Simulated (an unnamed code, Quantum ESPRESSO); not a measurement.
**BaSi2 (P6/mmm): from the cell to the phonon bands**

How does BaSi2 (P6/mmm) vibrate, and is this structure a minimum?

Method: DFT LDA, scalar-relativistic, plane waves, PseudoDojo norm-conserving pseudopotentials, in Quantum ESPRESSO 7.5.

**1. The starting structure**

Symmetry: P6/mmm, No. 191, hexagonal system. The conventional cell has a = 4.390 Å, b = 4.390 Å, c = 4.830 Å, α = 90.00°, β = 90.00°, γ = 120.00°. Nearest to Ba lie 12 Si at 3.50 Å. Nearest to Si lie 3 Si at 2.53 Å and 6 Ba at 3.50 Å. Farther neighbours are not listed.

As a file:

```
CELL_PARAMETERS angstrom
4.39000 0.00000 0.00000
-2.19500 3.80185 0.00000
0.00000 0.00000 4.83000
ATOMIC_POSITIONS crystal
Ba 0.00000 0.00000 0.00000
Si 0.33333 0.66667 0.50000
Si 0.66667 0.33333 0.50000
```

**2. A first look**

A cheap run with smearing and empty bands tells whether the crystal has a gap, which decides between fixed occupations and smearing later on.

Input file probe.in:

```
 &control
    calculation='scf',
    prefix='x',
    outdir='./tmp',
    pseudo_dir='./pseudo',
    tprnfor=.true.,
    tstress=.true.,
    verbosity='high',
 /
 &system
    ibrav=4,
    celldm(1)=8.29589769,
    celldm(3)=1.10022779,
    nat=3,
    ntyp=2,
    ecutwfc=43.0,
    occupations='smearing',
    smearing='gaussian',
    degauss=0.01,
 /
 &electrons
    conv_thr=1.0d-07,
    mixing_beta=0.7,
    electron_maxstep=100,
 /
ATOMIC_SPECIES
 Ba    137.3270  Ba.upf
 Si     28.0850  Si.upf
ATOMIC_POSITIONS crystal
 Ba     0.000000000   0.000000000   0.000000000
 Si     0.333333330   0.666666670   0.500000000
 Si     0.666666670   0.333333330   0.500000000
K_POINTS automatic
 6 6 4 0 0 0
```

The run is started by

```
$ OMP_NUM_THREADS=1 mpirun -n 8 pw.x -nk 8 -in probe.in > probe.out
```

The program printed:

```text
[banners, grids, parts of the stress and lines that vanish by symmetry left out]
Program PWSCF v.7.5
     bravais-lattice index     =            4
     lattice parameter (alat)  =       8.2959  a.u.
[...]
kinetic-energy cutoff     =      43.0000  Ry
     charge density cutoff     =     172.0000  Ry
     scf convergence threshold =      1.0E-07
[...]
Exchange-correlation= SLA  PW   NOGX NOGC
                           (   1   4   0   0   0   0   0)
[...]
24 Sym. Ops., with inversion, found
[...]
(     0          1          0      )
                  (     0          0          1      )
[...]
(  0.0000000  1.0000000  0.0000000 )
                  (  0.0000000  0.0000000  1.0000000 )
[...]
(     0         -1          0      )
                  (     0          0          1      )
[...]
(    -1          0          0      )
                  (     0          0          1      )
[...]
( -0.8660254 -0.5000000  0.0000000 )
                  (  0.0000000  0.0000000  1.0000000 )
[...]
number of k points=    21  Gaussian smearing, width (Ry)=  0.0100
[...]
End of self-consistent calculation
[...]
the Fermi energy is     7.7809 ev
!    total energy              =     -73.46361917 Ry
[...]
convergence has been achieved in   6 iterations
[...]
atom    1 type  1   force =    -0.00000000    0.00000000    0.00000000
     atom    2 type  2   force =     0.00000000    0.00000000    0.00000000
     atom    3 type  2   force =     0.00000000    0.00000000    0.00000000
[...]
Total force =     0.000000     Total SCF correction =     0.000000
[...]
total   stress  (Ry/bohr**3)                   (kbar)     P=      -50.39
[...]
XML data file, charge density, pseudopotentials, collected wavefunctions

   JOB DONE.
```

It took 2.2 s on 8 MPI ranks of Arm Neoverse V2, shared host.

This step gave:

| Item | Value |
| --- | --- |
| volume per atom | 26.87 Å³ |
| pressure | -5.039 GPa |
| gap on the k-mesh | 0 eV |

No gap opens on this mesh, so smearing is kept; the start stands at -5.0 GPa.

**3. Relaxing the cell and atoms**

The harmonic expansion starts where the forces on the atoms vanish, and stress shifts the frequencies, so cell and atoms are relaxed with tight thresholds.

Input file relax.in:

```
 &control
    calculation='vc-relax',
    prefix='x',
    outdir='./tmp',
    pseudo_dir='./pseudo',
    tprnfor=.true.,
    tstress=.true.,
    forc_conv_thr=2.0d-05,
    etot_conv_thr=1.0d-07,
    nstep=40,
 /
 &system
    ibrav=4,
    celldm(1)=8.29589769,
    celldm(3)=1.10022779,
    nat=3,
    ntyp=2,
    ecutwfc=43.0,
    occupations='smearing',
    smearing='mv',
    degauss=0.02,
 /
 &electrons
    conv_thr=1.0d-11,
    mixing_beta=0.7,
    electron_maxstep=100,
 /
 &ions
 /
 &cell
    press_conv_thr=0.1,
 /
ATOMIC_SPECIES
 Ba    137.3270  Ba.upf
 Si     28.0850  Si.upf
ATOMIC_POSITIONS crystal
 Ba     0.000000000   0.000000000   0.000000000
 Si     0.333333330   0.666666670   0.500000000
 Si     0.666666670   0.333333330   0.500000000
K_POINTS automatic
 9 9 6 0 0 0
```

The run is started by

```
$ OMP_NUM_THREADS=1 mpirun -n 8 pw.x -nk 8 -in relax.in > relax.out
```

The program printed:

```text
[banners, grids, parts of the stress and lines that vanish by symmetry left out]
[banner, memory and clock lines left out]
Program PWSCF v.7.5

[...]
kinetic-energy cutoff     =      43.0000  Ry
     charge density cutoff     =     172.0000  Ry
     scf convergence threshold =      1.0E-11
[...]
energy convergence thresh.=      1.0E-07
     force convergence thresh. =      2.0E-05
     press convergence thresh. =      1.0E-01
     Exchange-correlation= SLA  PW   NOGX NOGC
                           (   1   4   0   0   0   0   0)
[...]
24 Sym. Ops., with inversion, found
[...]
number of k points=    48  Marzari-Vanderbilt smearing, width (Ry)=  0.0200
[...]
End of self-consistent calculation
[...]
the Fermi energy is     7.7292 ev
!    total energy              =     -73.46280289 Ry
[...]
convergence has been achieved in   9 iterations
[...]
atom    1 type  1   force =     0.00000000   -0.00000000   -0.00000000
     atom    2 type  2   force =     0.00000000   -0.00000000    0.00000000
     atom    3 type  2   force =     0.00000000    0.00000000    0.00000000
     Total force =     0.000000     Total SCF correction =     0.000000
[...]
total   stress  (Ry/bohr**3)                   (kbar)     P=      -53.10
[...]
number of bfgs steps    =   0
[...]
CELL_PARAMETERS (alat=  8.29589769)
[...]
ATOMIC_POSITIONS (crystal)
Ba               0.0000000000       -0.0000000000       -0.0000000000
Si               0.3333333300        0.6666666700        0.5000000000
Si               0.6666666700        0.3333333300        0.5000000000
[...]
New effective cutoffs (rho, wfc):  175.75   44.01
[...]
End of self-consistent calculation
[...]
the Fermi energy is     8.0331 ev
!    total energy              =     -73.46845994 Ry
[...]
convergence has been achieved in   7 iterations
[...]
atom    1 type  1   force =     0.00000000    0.00000000    0.00000000
     atom    2 type  2   force =    -0.00000000    0.00000000    0.00000000
     atom    3 type  2   force =     0.00000000   -0.00000000    0.00000000
     Total force =     0.000000     Total SCF correction =     0.000000
[...]
total   stress  (Ry/bohr**3)                   (kbar)     P=      -43.66
[...]
number of bfgs steps    =   1
[...]
WARNING: bfgs curvature condition failed, Theta= 0.967
[...]
CELL_PARAMETERS (alat=  8.29589769)
[...]
ATOMIC_POSITIONS (crystal)
Ba               0.0000000000       -0.0000000000        0.0000000000
[...]
New effective cutoffs (rho, wfc):  181.98   45.60
[...]
End of self-consistent calculation
[...]
the Fermi energy is     8.4913 ev
!    total energy              =     -73.47475784 Ry
[...]
convergence has been achieved in  10 iterations
[...]
atom    1 type  1   force =     0.00000000    0.00000000    0.00000000
     atom    2 type  2   force =    -0.00000000   -0.00000000   -0.00000000
     atom    3 type  2   force =    -0.00000000   -0.00000000    0.00000000
     Total force =     0.000000     Total SCF correction =     0.000000
[...]
total   stress  (Ry/bohr**3)                   (kbar)     P=      -27.11
[...]
number of bfgs steps    =   2
[...]
CELL_PARAMETERS (alat=  8.29589769)
[...]
ATOMIC_POSITIONS (crystal)
[...]
number of bfgs steps    =   5
[...]
the Fermi energy is     9.5194 ev
!    total energy              =     -73.48136094 Ry
[...]
convergence has been achieved in   8 iterations
[...]
Total force =     0.000000     Total SCF correction =     0.000000
[...]
total   stress  (Ry/bohr**3)                   (kbar)     P=       10.27
[...]
number of bfgs steps    =   6
[...]
the Fermi energy is     9.3849 ev
!    total energy              =     -73.48182653 Ry
[...]
convergence has been achieved in   8 iterations
[...]
Total force =     0.000000     Total SCF correction =     0.000000
[...]
total   stress  (Ry/bohr**3)                   (kbar)     P=        1.86
[...]
number of bfgs steps    =   7
[...]
New effective cutoffs (rho, wfc):  199.37   50.13
[...]
the Fermi energy is     9.3533 ev
!    total energy              =     -73.48183540 Ry
[...]
convergence has been achieved in   7 iterations
[...]
atom    2 type  2   force =     0.00000000    0.00000000    0.00000000
     atom    3 type  2   force =     0.00000000    0.00000000   -0.00000000
     Total force =     0.000000     Total SCF correction =     0.000000
[...]
total   stress  (Ry/bohr**3)                   (kbar)     P=        0.13
[...]
number of bfgs steps    =   8
[...]
CELL_PARAMETERS (alat=  8.29589769)
[...]
ATOMIC_POSITIONS (crystal)
[...]
New effective cutoffs (rho, wfc):  199.34   50.12
[...]
End of self-consistent calculation
[...]
the Fermi energy is     9.3509 ev
!    total energy              =     -73.48183545 Ry
[...]
convergence has been achieved in   5 iterations
[...]
atom    1 type  1   force =    -0.00000000   -0.00000000    0.00000000
     atom    2 type  2   force =    -0.00000000   -0.00000000    0.00000000
     atom    3 type  2   force =     0.00000000   -0.00000000    0.00000000
     Total force =     0.000000     Total SCF correction =     0.000000
[...]
total   stress  (Ry/bohr**3)                   (kbar)     P=        0.00
[...]
bfgs converged in  10 scf cycles and   9 bfgs steps
[...]
End of BFGS Geometry Optimization
     Final enthalpy           =     -73.4818354480 Ry
     File ./tmp/x.bfgs deleted, as requested
[...]
CELL_PARAMETERS (alat=  8.29589769)
[...]
ATOMIC_POSITIONS (crystal)
[...]
Si               0.3333333300        0.6666666700        0.5000000000
Si               0.6666666700        0.3333333300        0.5000000000
[...]
Final scf calculation at the relaxed structure.
[...]
kinetic-energy cutoff     =      43.0000  Ry
     charge density cutoff     =     172.0000  Ry
     scf convergence threshold =      1.0E-13
[...]
press convergence thresh. =      1.0E-01
     Exchange-correlation= SLA  PW   NOGX NOGC
                           (   1   4   0   0   0   0   0)
[...]
24 Sym. Ops., with inversion, found
[...]
number of k points=    48  Marzari-Vanderbilt smearing, width (Ry)=  0.0200
[...]
c_bands:  1 eigenvalues not converged
     c_bands:  1 eigenvalues not converged
     c_bands:  1 eigenvalues not converged
     c_bands:  1 eigenvalues not converged
[...]
End of self-consistent calculation
[...]
the Fermi energy is     9.3509 ev
!    total energy              =     -73.48182100 Ry
[...]
convergence has been achieved in  12 iterations
[...]
atom    1 type  1   force =     0.00000000    0.00000000   -0.00000000
     atom    2 type  2   force =     0.00000000   -0.00000000   -0.00000000
     atom    3 type  2   force =    -0.00000000    0.00000000    0.00000000
     Total force =     0.000000     Total SCF correction =     0.000000
[...]
total   stress  (Ry/bohr**3)                   (kbar)     P=       -0.02
[...]
XML data file, charge density, pseudopotentials, collected wavefunctions
```

Elapsed: 31 s, on 8 MPI ranks; 4.1 min of CPU time.

Step by step:

| step | energy less that of the first step (eV) | largest force (eV/Å) | pressure (GPa) | volume (Å³) |
| --- | --- | --- | --- | --- |
| 1 | 0.0000 | 0.0000 | -5.31 | 80.61 |
| 2 | -0.0770 | 0.0000 | -4.37 | 78.45 |
| 3 | -0.1627 | 0.0000 | -2.71 | 75.37 |
| 4 | -0.2261 | 0.0000 | -0.03 | 71.11 |
| 5 | -0.2357 | 0.0000 | 1.02 | 69.78 |
| 6 | -0.2435 | 0.0000 | 1.27 | 69.50 |
| 7 | -0.2525 | 0.0000 | 1.03 | 69.78 |
| 8 | -0.2588 | 0.0000 | 0.19 | 70.75 |
| 9 | -0.2590 | 0.0000 | 0.01 | 70.94 |
| 10 | -0.2590 | 0.0000 | 0.00 | 70.96 |
| 11 | -0.2588 | 0.0000 | 0.00 | 70.96 |

| conventional cell, symmetrised | before | after | change |
| --- | --- | --- | --- |
| a (Å) | 4.390 | 4.066 | -7.4 % |
| b (Å) | 4.390 | 4.066 | -7.4 % |
| c (Å) | 4.830 | 4.957 | +2.6 % |
| volume (Å³/atom) | 26.87 | 23.65 | -12.0 % |

Final coordinates:

```cif
data_structure
_symmetry_space_group_name_H-M 'P 1'
_symmetry_Int_Tables_number 1
_cell_length_a 4.0657
_cell_length_b 4.0657
_cell_length_c 4.9566
_cell_angle_alpha 90.000
_cell_angle_beta 90.000
_cell_angle_gamma 120.000
_cell_volume 70.96
loop_
_atom_site_label
_atom_site_type_symbol
_atom_site_fract_x
_atom_site_fract_y
_atom_site_fract_z
_atom_site_occupancy
Ba1 Ba 0.00000 0.00000 0.00000 1
Si2 Si 0.33333 0.66667 0.50000 1
Si3 Si 0.66667 0.33333 0.50000 1
```

The last row of the table of steps is pw.x's closing run on a basis chosen anew for the final cell, so its energy can jump.

This step gave:

* volume per atom: 23.65 Å³
* pressure: -0.002333 GPa

The volume changes by -12.0 % from the cell with which this run began.

**4. Self-consistent run for the response**

Perturbation theory inherits every error of the wavefunctions, so the threshold is set near the limit of the arithmetic. Smearing stays on, as the first look found no gap above 0.3 eV.

Input file scf.in:

```
 &control
    calculation='scf',
    prefix='x',
    outdir='./tmp',
    pseudo_dir='./pseudo',
    tprnfor=.true.,
    tstress=.true.,
 /
 &system
    ibrav=4,
    celldm(1)=7.68305725,
    celldm(3)=1.21913746,
    nat=3,
    ntyp=2,
    ecutwfc=43.0,
    occupations='smearing',
    smearing='mv',
    degauss=0.02,
 /
 &electrons
    conv_thr=1.0d-12,
    mixing_beta=0.7,
    electron_maxstep=100,
 /
ATOMIC_SPECIES
 Ba    137.3270  Ba.upf
 Si     28.0850  Si.upf
ATOMIC_POSITIONS crystal
 Ba     0.000000000   0.000000000   0.000000000
 Si     0.333333333   0.666666667   0.500000000
 Si     0.666666667   0.333333333   0.500000000
K_POINTS automatic
 10 10 6 0 0 0
```

The run is started by

```
$ OMP_NUM_THREADS=1 mpirun -n 8 pw.x -nk 8 -in scf.in > scf.out
```

The program printed:

```text
[banners, grids, parts of the stress and lines that vanish by symmetry left out]
[banner, memory and clock lines left out]
Program PWSCF v.7.5

[...]
kinetic-energy cutoff     =      43.0000  Ry
     charge density cutoff     =     172.0000  Ry
     scf convergence threshold =      1.0E-12
[...]
Exchange-correlation= SLA  PW   NOGX NOGC
                           (   1   4   0   0   0   0   0)
[...]
24 Sym. Ops., with inversion, found
[...]
number of k points=    56  Marzari-Vanderbilt smearing, width (Ry)=  0.0200
[...]
End of self-consistent calculation
[...]
the Fermi energy is     9.3575 ev
!    total energy              =     -73.48155229 Ry
[...]
convergence has been achieved in   9 iterations
[...]
atom    1 type  1   force =     0.00000000    0.00000000   -0.00000000
     atom    2 type  2   force =     0.00000000    0.00000000    0.00000000
     atom    3 type  2   force =     0.00000000    0.00000000   -0.00000000
     Total force =     0.000000     Total SCF correction =     0.000000
[...]
total   stress  (Ry/bohr**3)                   (kbar)     P=        0.27
[...]
XML data file, charge density, pseudopotentials, collected wavefunctions
```

The job ended after 4.6 s (8 MPI ranks; 36 s of CPU time).

This step gave:

```yaml
pressure: 0.027 GPa
```

The cell stands at 0.027 GPa, close enough for phonons.

**5. Levels on a dense mesh**

The coupling is a sum over pairs of states at the Fermi level and needs a much denser mesh than the density does.

scf_fit.in, as its differences from scf.in of step 4:

```diff
@@ -18,5 +18,6 @@
     degauss=0.02,
+    la2F=.true.,
  /
  &electrons
-    conv_thr=1.0d-12,
+    conv_thr=1.0d-10,
     mixing_beta=0.7,
@@ -32,2 +33,2 @@
 K_POINTS automatic
- 10 10 6 0 0 0
+ 20 20 12 0 0 0
```

The run is started by

```
$ OMP_NUM_THREADS=1 mpirun -n 8 pw.x -nk 8 -in scf_fit.in > scf_fit.out
```

The program printed:

```text
[banners, grids, parts of the stress and lines that vanish by symmetry left out]
[banner, memory and clock lines left out]
Program PWSCF v.7.5

[...]
kinetic-energy cutoff     =      43.0000  Ry
     charge density cutoff     =     172.0000  Ry
     scf convergence threshold =      1.0E-10
[...]
Exchange-correlation= SLA  PW   NOGX NOGC
                           (   1   4   0   0   0   0   0)
[...]
24 Sym. Ops., with inversion, found
[...]
number of k points=   308  Marzari-Vanderbilt smearing, width (Ry)=  0.0200
[...]
c_bands:  1 eigenvalues not converged
[...]
End of self-consistent calculation
[...]
the Fermi energy is     9.3705 ev
!    total energy              =     -73.48140190 Ry
[...]
convergence has been achieved in   9 iterations
[...]
atom    1 type  1   force =     0.00000000    0.00000000   -0.00000000
     atom    2 type  2   force =     0.00000000   -0.00000000    0.00000000
     atom    3 type  2   force =     0.00000000    0.00000000    0.00000000
     Total force =     0.000000     Total SCF correction =     0.000000
[...]
total   stress  (Ry/bohr**3)                   (kbar)     P=        1.15
[...]
XML data file, charge density, pseudopotentials, collected wavefunctions
```

Elapsed: 21 s, on 8 MPI ranks; 2.8 min of CPU time.

This step gave:

* pressure: 0.1153 GPa

**6. Self-consistent run for the response**

The run on the dense mesh left its levels for the electron-phonon sums; ph.x needs the ground state on the coarse mesh, so pw.x runs once more in the same folder.

scf.in is that of step 4.

The run is started by

```
$ OMP_NUM_THREADS=1 mpirun -n 8 pw.x -nk 8 -in scf.in > scf.out
```

The program printed:

```text
[banners, grids, parts of the stress and lines that vanish by symmetry left out]
[banner, memory and clock lines left out]
Program PWSCF v.7.5

[...]
kinetic-energy cutoff     =      43.0000  Ry
     charge density cutoff     =     172.0000  Ry
     scf convergence threshold =      1.0E-12
[...]
Exchange-correlation= SLA  PW   NOGX NOGC
                           (   1   4   0   0   0   0   0)
[...]
24 Sym. Ops., with inversion, found
[...]
number of k points=    56  Marzari-Vanderbilt smearing, width (Ry)=  0.0200
[...]
End of self-consistent calculation
[...]
the Fermi energy is     9.3575 ev
!    total energy              =     -73.48155229 Ry
[...]
convergence has been achieved in   9 iterations
[...]
atom    1 type  1   force =     0.00000000    0.00000000   -0.00000000
     atom    2 type  2   force =     0.00000000    0.00000000    0.00000000
     atom    3 type  2   force =     0.00000000    0.00000000   -0.00000000
     Total force =     0.000000     Total SCF correction =     0.000000
[...]
total   stress  (Ry/bohr**3)                   (kbar)     P=        0.27
[...]
XML data file, charge density, pseudopotentials, collected wavefunctions
```

Elapsed: 4.6 s, on 8 MPI ranks; 36 s of CPU time.

This step gave:

```yaml
pressure: 0.027 GPa
```

(Continued in part 2 of 3.)

[Host names and launcher messages were left out of these logs when they were recorded.]

[Logs are printed without paths, hosts, clocks, repeated set-up lines and the standing remarks that a program may print on its own settings, such as how far it seeks lower states.]

[Hosts, paths, dates, database ids (printed as entryN), source tags and the programs' standing remarks are cut or masked in the printed files.]
